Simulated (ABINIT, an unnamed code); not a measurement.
# Quasiparticle gap of CsHgF3 (Pm-3m) in ABINIT, part 2 of 3

How does a plane-wave GW calculation on CsHgF3 (Pm-3m) run from the first input to the gap?

ABINIT 10.8.3; LDA and many-body steps on it, plane waves. Known limits of the many-body steps: not at the basis limit; d shell near the gap, gap tends to lie low; no spin-orbit coupling; coarse k mesh.

So far. Step 2 (Ground state): The gap is indirect, with the least direct gap 2.14 eV higher.

## 3. Bands along the symmetry lines

Level of this step: DFT, LDA, plane waves, norm-conserving pseudopotentials (ABINIT).

Levels along a band path, at the cheap level, show where the edges lie and whether the meshes to come will hold them.

The input, run.abi:

```
acell 3*1.0 Angstrom
rprim 
  4.570000000000 0.000000000000 0.000000000000
  0.000000000000 4.570000000000 0.000000000000
  0.000000000000 0.000000000000 4.570000000000
ntypat 3
znucl 55 80 9
natom 5
typat 1 2 3 3 3
xred 
  0.000000000000 0.000000000000 0.000000000000
  0.500000000000 0.500000000000 0.500000000000
  0.000000000000 0.500000000000 0.500000000000
  0.500000000000 0.000000000000 0.500000000000
  0.500000000000 0.500000000000 0.000000000000
pp_dirpath "pseudos"
pseudos "Cs.upf, Hg.upf, F.upf"
ecut 36
iscf -2
irdden 1
kptopt 0
nkpt 50
kpt 
  0.00000000 0.00000000 0.00000000
  0.00000000 0.06250000 0.00000000
  0.00000000 0.12500000 0.00000000
  0.00000000 0.18750000 0.00000000
  0.00000000 0.25000000 0.00000000
  0.00000000 0.31250000 0.00000000
  0.00000000 0.37500000 0.00000000
  0.00000000 0.43750000 0.00000000
  0.00000000 0.50000000 0.00000000
  0.06250000 0.50000000 0.00000000
  0.12500000 0.50000000 0.00000000
  0.18750000 0.50000000 0.00000000
  0.25000000 0.50000000 0.00000000
  0.31250000 0.50000000 0.00000000
  0.37500000 0.50000000 0.00000000
  0.43750000 0.50000000 0.00000000
  0.50000000 0.50000000 0.00000000
  0.43750000 0.43750000 0.00000000
  0.37500000 0.37500000 0.00000000
  0.31250000 0.31250000 0.00000000
  0.25000000 0.25000000 0.00000000
  0.18750000 0.18750000 0.00000000
  0.12500000 0.12500000 0.00000000
  0.06250000 0.06250000 0.00000000
  0.00000000 0.00000000 0.00000000
  0.06250000 0.06250000 0.06250000
  0.12500000 0.12500000 0.12500000
  0.18750000 0.18750000 0.18750000
  0.25000000 0.25000000 0.25000000
  0.31250000 0.31250000 0.31250000
  0.37500000 0.37500000 0.37500000
  0.43750000 0.43750000 0.43750000
  0.50000000 0.50000000 0.50000000
  0.43750000 0.50000000 0.43750000
  0.37500000 0.50000000 0.37500000
  0.31250000 0.50000000 0.31250000
  0.25000000 0.50000000 0.25000000
  0.18750000 0.50000000 0.18750000
  0.12500000 0.50000000 0.12500000
  0.06250000 0.50000000 0.06250000
  0.00000000 0.50000000 0.00000000
  0.50000000 0.50000000 0.50000000
  0.50000000 0.50000000 0.43750000
  0.50000000 0.50000000 0.37500000
  0.50000000 0.50000000 0.31250000
  0.50000000 0.50000000 0.25000000
  0.50000000 0.50000000 0.18750000
  0.50000000 0.50000000 0.12500000
  0.50000000 0.50000000 0.06250000
  0.50000000 0.50000000 0.00000000
istwfk *1
nband 32
nbdbuf 2
tolwfr 1e-08
nstep 40
prtwf 0
prtvol 0
indata_prefix "in"
outdata_prefix "out"
tmpdata_prefix "tmp"
```

Command:

```
> OMP_NUM_THREADS=1 mpirun -n 4 abinit run.abi > log
```

Numbers of over 12 decimals in the logs are rounded to 6 here.

Output:

```text
.Version 10.8.3 of ABINIT. v10.8.2 released Aug 2026.

 Symmetries : space group Pm -3 m (#221); Bravais cP (primitive cubic)
[... echo of the input left out ...]
== DATASET  1 ==================================================================
-   mpi_nproc: 4, omp_nthreads: 1 (-1 if OMP is not activated)

--- !DatasetInfo
iteration_state: {dtset: 1, }
dimensions: {natom: 5, nkpt: 50, mband: 32, nsppol: 1, nspinor: 1, nspden: 1, mpw: 6704, }
cutoff_energies: {ecut:  36.0, pawecutdg:  -1.0, }
electrons: {nelect:   5.00000000E+01, charge:   0.00000000E+00, occopt:   1.00000000E+00, tsmear:   1.00000000E-02, }

 Real(R)+Recip(G) space primitive vectors, cartesian coordinates (Bohr,Bohr^-1):
 R(1)=  8.6360484  0.0000000  0.0000000  G(1)=  0.1157937  0.0000000  0.0000000
 R(2)=  0.0000000  8.6360484  0.0000000  G(2)=  0.0000000  0.1157937  0.0000000
 R(3)=  0.0000000  0.0000000  8.6360484  G(3)=  0.0000000  0.0000000  0.1157937
 Unit cell volume ucvol=  6.4408799E+02 bohr^3
 Angles (23,13,12)=  9.00000000E+01  9.00000000E+01  9.00000000E+01 degrees

 getcut: wavevector=  0.0000  0.0000  0.0000  ngfft=  48  48  48
         ecut(hartree)=     36.000   => boxcut(ratio)=   2.05783

--- Pseudopotential description ------------------------------------------------
- Cs Generated using ONCVPSP code by D. R. Hamann
- 55.00000   9.00000  201201                  znucl, zion, pspdat
12 -1012 3 -1 2328                            pspcod,pspxc,lmax,lloc,mmax
     nproj     2     2     2     2
  pspatm : epsatm=   21.68725381
         --- l  ekb(1:nproj) -->
             0    6.247599    0.778427
             1    6.343167    0.797067
             2    3.778962    0.917083
[...]
pspatm: atomic psp has been read  and splines computed

- Hg Generated using ONCVPSP code by D. R. Hamann
- 80.00000  20.00000  180309                  znucl, zion, pspdat
12 -1012 3 -1 1232                            pspcod,pspxc,lmax,lloc,mmax
     nproj     2     2     2     1
  pspatm : epsatm=   30.57019117
         --- l  ekb(1:nproj) -->
[...]
3    0.991314
 pspatm: atomic psp has been read  and splines computed

- F Generated using ONCVPSP code by D. R. Hamann
-  9.00000   7.00000  201202                  znucl, zion, pspdat
12 -1012 2 -1 824                             pspcod,pspxc,lmax,lloc,mmax
     nproj     2     2     1     0
  pspatm : epsatm=    4.94580260
         --- l  ekb(1:nproj) -->
[...]
2   -2.364936
 pspatm: atomic psp has been read  and splines computed

--------------------------------------------------------------------------------

================================================================================
 prteigrs : about to open file out_EIG
 Non-SCF case, kpt    1 (  0.00000  0.00000  0.00000), residuals and eigenvalues=
[...]
Non-SCF case, kpt   49 (  0.50000  0.50000  0.06250), residuals and eigenvalues=
[...]
4.4076E-01  4.4116E-01
 Non-SCF case, kpt   50 (  0.50000  0.50000  0.00000), residuals and eigenvalues=
[...]
8.4372E-03  8.4372E-03  1.5462E-02  1.5900E-02  1.6509E-02  1.6509E-02
  9.1291E-02  2.4179E-01  3.7687E-01  3.8819E-01  3.8819E-01  4.1998E-01
  4.3343E-01  4.3343E-01

--- !ResultsGS
iteration_state: {dtset: 1, }
comment   : Summary of ground state results
lattice_vectors:
- [  8.6360484,   0.0000000,   0.0000000, ]
- [  0.0000000,   8.6360484,   0.0000000, ]
- [  0.0000000,   0.0000000,   8.6360484, ]
lattice_lengths: [   8.63605,    8.63605,    8.63605, ]
lattice_angles: [ 90.000,  90.000,  90.000, ] # degrees, (23, 13, 12)
lattice_volume:   6.4408799E+02
convergence: {deltae:  0.000E+00, res2:  0.000E+00, residm:  9.994E-09, diffor:  0.000E+00, }
etotal    :  -2.63997381E+02
entropy   :   0.00000000E+00
fermie    :   9.12950212E-02
cartesian_stress_tensor: null
pressure_GPa: null
xred      :
- [  0.0000E+00,   0.0000E+00,   0.0000E+00, Cs]
- [  5.0000E-01,   5.0000E-01,   5.0000E-01, Hg]
- [  0.0000E+00,   5.0000E-01,   5.0000E-01,  F]
- [  5.0000E-01,   0.0000E+00,   5.0000E-01,  F]
- [  5.0000E-01,   5.0000E-01,   0.0000E+00,  F]
cartesian_forces: null
force_length_stats: {min: null, max: null, mean: null, }

 Integrated electronic density in atomic spheres:
 ------------------------------------------------
 Atom  Sphere_radius  Integrated_density
[...]
================================================================================

 ----iterations are completed or convergence reached----

 Mean square residual over all n,k,spin=   65.416E-10; max=  99.945E-10
 reduced coordinates (array xred) for    5 atoms
[...]
0.500000000000      0.000000000000      0.500000000000
       0.500000000000      0.500000000000      0.000000000000

 cartesian coordinates (angstrom) at end:
    1      0.000000     0.000000     0.000000
    2      2.285000     2.285000     2.285000
    3      0.000000     2.285000     2.285000
    4      2.285000     0.000000     2.285000
    5      2.285000     2.285000     0.000000
 length scales=  1.889726125908  1.889726125908  1.889726125908 bohr
              =  1.000000000000  1.000000000000  1.000000000000 angstroms
 prteigrs : about to open file out_EIG
 Eigenvalues (hartree) for nkpt=  50  k points:
 kpt#   1, nband= 32, wtk=  1.00000, kpt=  0.0000  0.0000  0.0000 (reduced coord)
[...]
kpt#   2, nband= 32, wtk=  1.00000, kpt=  0.0000  0.0625  0.0000 (reduced coord)
[...]
kpt#   3, nband= 32, wtk=  1.00000, kpt=  0.0000  0.1250  0.0000 (reduced coord)
[...]
kpt#  49, nband= 32, wtk=  1.00000, kpt=  0.5000  0.5000  0.0625 (reduced coord)
[...]
kpt#  50, nband= 32, wtk=  1.00000, kpt=  0.5000  0.5000  0.0000 (reduced coord)
[...]
-0.04549   -0.02266    0.00844    0.00844    0.01546    0.01590    0.01651    0.01651
   0.09129    0.24179    0.37687    0.38819    0.38819    0.41998    0.43343    0.43343

== END DATASET(S) ==============================================================
================================================================================

 -outvars: echo values of variables after computation  --------
            nband          32
             nkpt          50
          spgroup         221
 [... the other variables as echoed above ...]

 Calculation completed.
```

Numbers from this step:

```
gap                        : 0.4449 eV
k of the valence top       : 0.5, 0.5, 0.25
k of the conduction bottom : 0, 0, 0
least direct gap           : 2.582 eV
```

The gap is 0.445 eV, as in the run before at this level.

The electronic bands at the labelled points (eV, zero at the top of the highest filled band):

```tsv
point	band 22	band 23	band 24	band 25	band 26	band 27	band 28	band 29
Γ	-2.41	-2.14	-2.14	-2.14	0.44	6.45	6.45	7.64
halfway	-2.39	-2.28	-2.05	-2.05	1.64	6.71	6.81	8.13
X	-2.45	-2.03	-1.89	-1.89	3.10	6.10	7.21	8.40
halfway	-2.24	-1.96	-1.96	-0.79	3.48	6.74	7.82	8.08
M	-2.05	-2.04	-2.04	0.00	4.09	7.77	8.08	8.08
halfway	-2.22	-2.21	-2.11	-1.27	2.37	6.92	7.62	8.03
Γ	-2.41	-2.14	-2.14	-2.14	0.44	6.45	6.45	7.64
halfway	-2.03	-2.03	-1.29	-1.29	2.90	7.42	7.42	8.03
R	-1.68	-1.68	0.00	0.00	5.38	5.92	5.92	5.92
halfway	-2.03	-1.83	-1.33	-0.61	3.82	6.80	7.11	8.40
X	-2.45	-2.03	-1.89	-1.89	3.10	6.10	7.21	8.40
jump to R	-1.68	-1.68	0.00	0.00	5.38	5.92	5.92	5.92
halfway	-1.83	-1.83	-1.06	0.00	4.42	6.69	6.69	7.40
M	-2.05	-2.04	-2.04	0.00	4.09	7.77	8.08	8.08
```

## 4. Empty states on the mesh, 2×2×2 mesh, 77 bands

The sums over transitions need many empty states on a uniform mesh; this step solves for them.

The input, run.abi:

```
acell 3*1.0 Angstrom
rprim 
  4.570000000000 0.000000000000 0.000000000000
  0.000000000000 4.570000000000 0.000000000000
  0.000000000000 0.000000000000 4.570000000000
ntypat 3
znucl 55 80 9
natom 5
typat 1 2 3 3 3
xred 
  0.000000000000 0.000000000000 0.000000000000
  0.500000000000 0.500000000000 0.500000000000
  0.000000000000 0.500000000000 0.500000000000
  0.500000000000 0.000000000000 0.500000000000
  0.500000000000 0.500000000000 0.000000000000
pp_dirpath "pseudos"
pseudos "Cs.upf, Hg.upf, F.upf"
ecut 36
ngkpt 2 2 2
nshiftk 1
shiftk 0 0 0
kptopt 1
chksymbreak 0
iscf -2
irdden 1
istwfk *1
nband 77
nbdbuf 6
tolwfr 1e-09
nstep 60
prtvol 0
indata_prefix "in"
outdata_prefix "out"
tmpdata_prefix "tmp"
```

Output:

```text
.Version 10.8.3 of ABINIT. v10.8.2 released Aug 2026.

 Symmetries : space group Pm -3 m (#221); Bravais cP (primitive cubic)
[... echo of the input left out ...]
== DATASET  1 ==================================================================
-   mpi_nproc: 4, omp_nthreads: 1 (-1 if OMP is not activated)

--- !DatasetInfo
iteration_state: {dtset: 1, }
dimensions: {natom: 5, nkpt: 4, mband: 77, nsppol: 1, nspinor: 1, nspden: 1, mpw: 6704, }
cutoff_energies: {ecut:  36.0, pawecutdg:  -1.0, }
electrons: {nelect:   5.00000000E+01, charge:   0.00000000E+00, occopt:   1.00000000E+00, tsmear:   1.00000000E-02, }

 Real(R)+Recip(G) space primitive vectors, cartesian coordinates (Bohr,Bohr^-1):
 R(1)=  8.6360484  0.0000000  0.0000000  G(1)=  0.1157937  0.0000000  0.0000000
 R(2)=  0.0000000  8.6360484  0.0000000  G(2)=  0.0000000  0.1157937  0.0000000
 R(3)=  0.0000000  0.0000000  8.6360484  G(3)=  0.0000000  0.0000000  0.1157937
 Unit cell volume ucvol=  6.4408799E+02 bohr^3
 Angles (23,13,12)=  9.00000000E+01  9.00000000E+01  9.00000000E+01 degrees

 getcut: wavevector=  0.0000  0.0000  0.0000  ngfft=  48  48  48
         ecut(hartree)=     36.000   => boxcut(ratio)=   2.05783

--- Pseudopotential description ------------------------------------------------
- Cs Generated using ONCVPSP code by D. R. Hamann
- 55.00000   9.00000  201201                  znucl, zion, pspdat
12 -1012 3 -1 2328                            pspcod,pspxc,lmax,lloc,mmax
     nproj     2     2     2     2
  pspatm : epsatm=   21.68725381
         --- l  ekb(1:nproj) -->
             0    6.247599    0.778427
             1    6.343167    0.797067
             2    3.778962    0.917083
[...]
pspatm: atomic psp has been read  and splines computed

- Hg Generated using ONCVPSP code by D. R. Hamann
- 80.00000  20.00000  180309                  znucl, zion, pspdat
12 -1012 3 -1 1232                            pspcod,pspxc,lmax,lloc,mmax
     nproj     2     2     2     1
  pspatm : epsatm=   30.57019117
         --- l  ekb(1:nproj) -->
[...]
3    0.991314
 pspatm: atomic psp has been read  and splines computed

- F Generated using ONCVPSP code by D. R. Hamann
-  9.00000   7.00000  201202                  znucl, zion, pspdat
12 -1012 2 -1 824                             pspcod,pspxc,lmax,lloc,mmax
     nproj     2     2     1     0
  pspatm : epsatm=    4.94580260
         --- l  ekb(1:nproj) -->
[...]
2   -2.364936
 pspatm: atomic psp has been read  and splines computed

--------------------------------------------------------------------------------

================================================================================
 prteigrs : about to open file out_EIG
 Non-SCF case, kpt    1 (  0.00000  0.00000  0.00000), residuals and eigenvalues=
[...]
1.94E-10  4.90E-10  5.62E-10  1.92E-10  4.12E-10  6.87E-10  1.81E-10  1.89E-10
[...]
5.06E-10  7.99E-10  5.22E-09  5.51E-10  5.57E-04
 -4.0506E+00 -2.1481E+00 -2.1481E+00 -2.1481E+00 -6.8346E-01 -6.7148E-01
 -6.7148E-01 -6.0483E-01 -1.2760E-01 -1.2760E-01 -1.2760E-01 -6.9778E-02
 -6.9778E-02 -6.9778E-02 -5.1170E-02 -5.1170E-02 -4.6449E-02 -4.6449E-02
[...]
1.0889E+00  1.0889E+00  1.0889E+00  1.1899E+00  1.2024E+00  1.2024E+00
  1.2024E+00  1.2072E+00  1.2072E+00  1.2356E+00  1.2356E+00  1.2356E+00
  1.2395E+00  1.2395E+00  1.2395E+00  1.2705E+00  1.3995E+00
 prteigrs : prtvol=0 or 1, do not print more k-points.

--- !ResultsGS
iteration_state: {dtset: 1, }
comment   : Summary of ground state results
lattice_vectors:
- [  8.6360484,   0.0000000,   0.0000000, ]
- [  0.0000000,   8.6360484,   0.0000000, ]
- [  0.0000000,   0.0000000,   8.6360484, ]
lattice_lengths: [   8.63605,    8.63605,    8.63605, ]
lattice_angles: [ 90.000,  90.000,  90.000, ] # degrees, (23, 13, 12)
lattice_volume:   6.4408799E+02
convergence: {deltae:  0.000E+00, res2:  0.000E+00, residm:  9.883E-10, diffor:  0.000E+00, }
etotal    :  -2.63997381E+02
entropy   :   0.00000000E+00
fermie    :   9.12950212E-02
cartesian_stress_tensor: null
pressure_GPa: null
xred      :
- [  0.0000E+00,   0.0000E+00,   0.0000E+00, Cs]
- [  5.0000E-01,   5.0000E-01,   5.0000E-01, Hg]
- [  0.0000E+00,   5.0000E-01,   5.0000E-01,  F]
- [  5.0000E-01,   0.0000E+00,   5.0000E-01,  F]
- [  5.0000E-01,   5.0000E-01,   0.0000E+00,  F]
cartesian_forces: null
force_length_stats: {min: null, max: null, mean: null, }

 Integrated electronic density in atomic spheres:
 ------------------------------------------------
 Atom  Sphere_radius  Integrated_density
[...]
================================================================================

 ----iterations are completed or convergence reached----

 Mean square residual over all n,k,spin=   47.760E-11; max=  98.826E-11
 reduced coordinates (array xred) for    5 atoms
[...]
0.500000000000      0.000000000000      0.500000000000
       0.500000000000      0.500000000000      0.000000000000

 cartesian coordinates (angstrom) at end:
    1      0.000000     0.000000     0.000000
    2      2.285000     2.285000     2.285000
    3      0.000000     2.285000     2.285000
    4      2.285000     0.000000     2.285000
    5      2.285000     2.285000     0.000000
 length scales=  1.889726125908  1.889726125908  1.889726125908 bohr
              =  1.000000000000  1.000000000000  1.000000000000 angstroms
 prteigrs : about to open file out_EIG
 Eigenvalues (hartree) for nkpt=   4  k points:
 kpt#   1, nband= 77, wtk=  0.12500, kpt=  0.0000  0.0000  0.0000 (reduced coord)
[...]
1.03716    1.04224    1.04224    1.04224    1.08890    1.08890    1.08890    1.18994
   1.20244    1.20244    1.20244    1.20724    1.20724    1.23559    1.23559    1.23559
   1.23948    1.23948    1.23948    1.27047    1.39948
 prteigrs : prtvol=0 or 1, do not print more k-points.

== END DATASET(S) ==============================================================
================================================================================

 -outvars: echo values of variables after computation  --------
            nband          77
             nkpt           4
          spgroup         221
 [... the other variables as echoed above ...]

 Calculation completed.
```

Numbers from this step:

```
gap                                                           : 0.4452 eV
k of the valence top                                          : 0.5, 0.5, 0
k of the conduction bottom                                    : 0, 0, 0
least direct gap                                              : 2.582 eV
k points computed                                             : 4
lowest point of the top converged band, above the valence top : 28.85 eV
```

On this mesh the gap is 0.445 eV.

## 5. Screening, 2×2×2 mesh, 71 bands, screening to 98 eV

The RPA dielectric matrix is built and inverted for each q.

This step: RPA screening on LDA, plane waves, norm-conserving pseudopotentials.

Edit run.abi of step 4 so:

```diff
@@ -23,10 +23,11 @@
 chksymbreak 0
-iscf -2
-irdden 1
 istwfk *1
-nband 77
-nbdbuf 6
-tolwfr 1e-09
-nstep 60
-prtvol 0
+occopt 1
+irdwfk 1
+optdriver 3
+nband 71
+ecuteps 3.6
+inclvkb 2
+awtr 1
+symchi 1
 indata_prefix "in"
```

Output:

```text
.Version 10.8.3 of ABINIT. v10.8.2 released Aug 2026.

 Symmetries : space group Pm -3 m (#221); Bravais cP (primitive cubic)
[... echo of the input left out ...]
== DATASET  1 ==================================================================
-   mpi_nproc: 4, omp_nthreads: 1 (-1 if OMP is not activated)

--- !DatasetInfo
iteration_state: {dtset: 1, }
dimensions: {natom: 5, nkpt: 4, mband: 71, nsppol: 1, nspinor: 1, nspden: 1, mpw: 6704, }
cutoff_energies: {ecut:  36.0, pawecutdg:  -1.0, }
electrons: {nelect:   5.00000000E+01, charge:   0.00000000E+00, occopt:   1.00000000E+00, tsmear:   1.00000000E-02, }

 SCREENING: Calculation of the susceptibility and dielectric matrices

 Based on a program developped by R.W. Godby, V. Olevano, G. Onida, and L. Reining.
 Incorporated in ABINIT by V. Olevano, G.-M. Rignanese, and M. Torrent.
.Using double precision arithmetic ; gwpc =  8

[... cell and pseudopotentials left out ...]
--------------------------------------------------------------------------------

 ==== K-mesh for the wavefunctions ====
 Number of points in the irreducible wedge :     4
[... list of points left out ...]
 Together with 48 symmetry operations and time-reversal symmetry
 yields     8 points in the full Brillouin Zone.

 ==== Q-mesh for the screening function ====
 Number of points in the irreducible wedge :     4
[... list of points left out ...]
 Together with 48 symmetry operations and time-reversal symmetry
 yields     8 points in the full Brillouin Zone.

 setmesh: FFT mesh size selected  =    32x   32x   32
          total number of points  =        32768

 vcoul_init : cutoff-mode = AUXILIARY_FUNCTION
 q-points for optical limit:   1
     1)      0.000010    0.000020    0.000030

- screening: taking advantage of time-reversal symmetry
- Maximum band index for partially occupied states nbvw = 25
- Remaining bands to be divided among processors   nbcw = 46
- Number of bands treated by each node ~11

 Number of electrons calculated from density =   50.0000; Expected =   50.0000
 average of density, n =  0.077629
 r_s =    1.4542
 omega_plasma =   26.8762 [eV]

 calculating chi0 at frequencies [eV] :
  1    0.000000E+00    0.000000E+00
  2    0.000000E+00    2.687621E+01

--------------------------------------------------------------------------------
  q-point number  1        q = ( 0.000000, 0.000000, 0.000000) [r.l.u.]
--------------------------------------------------------------------------------
[... chi0 elements left out ...]
 For q-point:  0.000010 0.000020 0.000030
  dielectric constant =   3.3275
  dielectric constant without local fields =   3.5549

  Average fulfillment of the sum rule on Im[epsilon] for q-point    1 :     30.24  [%]
[... wings left out ...]
  q-point number  2        q = ( 0.500000, 0.000000, 0.000000) [r.l.u.]
--------------------------------------------------------------------------------
[... chi0 elements left out ...]
  Average fulfillment of the sum rule on Im[epsilon] for q-point    2 :     39.51  [%]

 [... 2 further q-points ...]
```

Numbers from this step:

* ε∞ with local fields, on this mesh, along the program's q direction: 3.328
* the same without local fields: 3.555
* plasma frequency: 26.88 eV
* plane waves in the screening matrix: 203

Local fields lower ε∞ by 6 %. On a Γ-centred mesh this coarse the value itself is usually too large, while a short band sum pulls it down.

[end of part 2 of 3]

[Paths, hosts, dates, memory and timing lines, banners, echoed tables and standing remarks are left out of the program output.]

[Logs are printed without paths, hosts, clocks, repeated set-up lines and the standing remarks that a program may print on its own settings, such as how far it seeks lower states.]

[Runs of the session that timed out or met a known fault of the program may be left out.]

[Hosts, paths, dates, database ids (printed as entryN), source tags and the programs' standing remarks are cut or masked in the printed files.]

[G0W0 gaps are taken among the corrected bands and points alone; a level outside them can change the order at an edge.]

[Where the unnamed code stands beside ABINIT at settings called matched, ABINIT's density can come from a denser mesh and the files from another edition; pairs whose starting gaps differed by over 0.03 eV were left out, so agreement reads better than it is.]
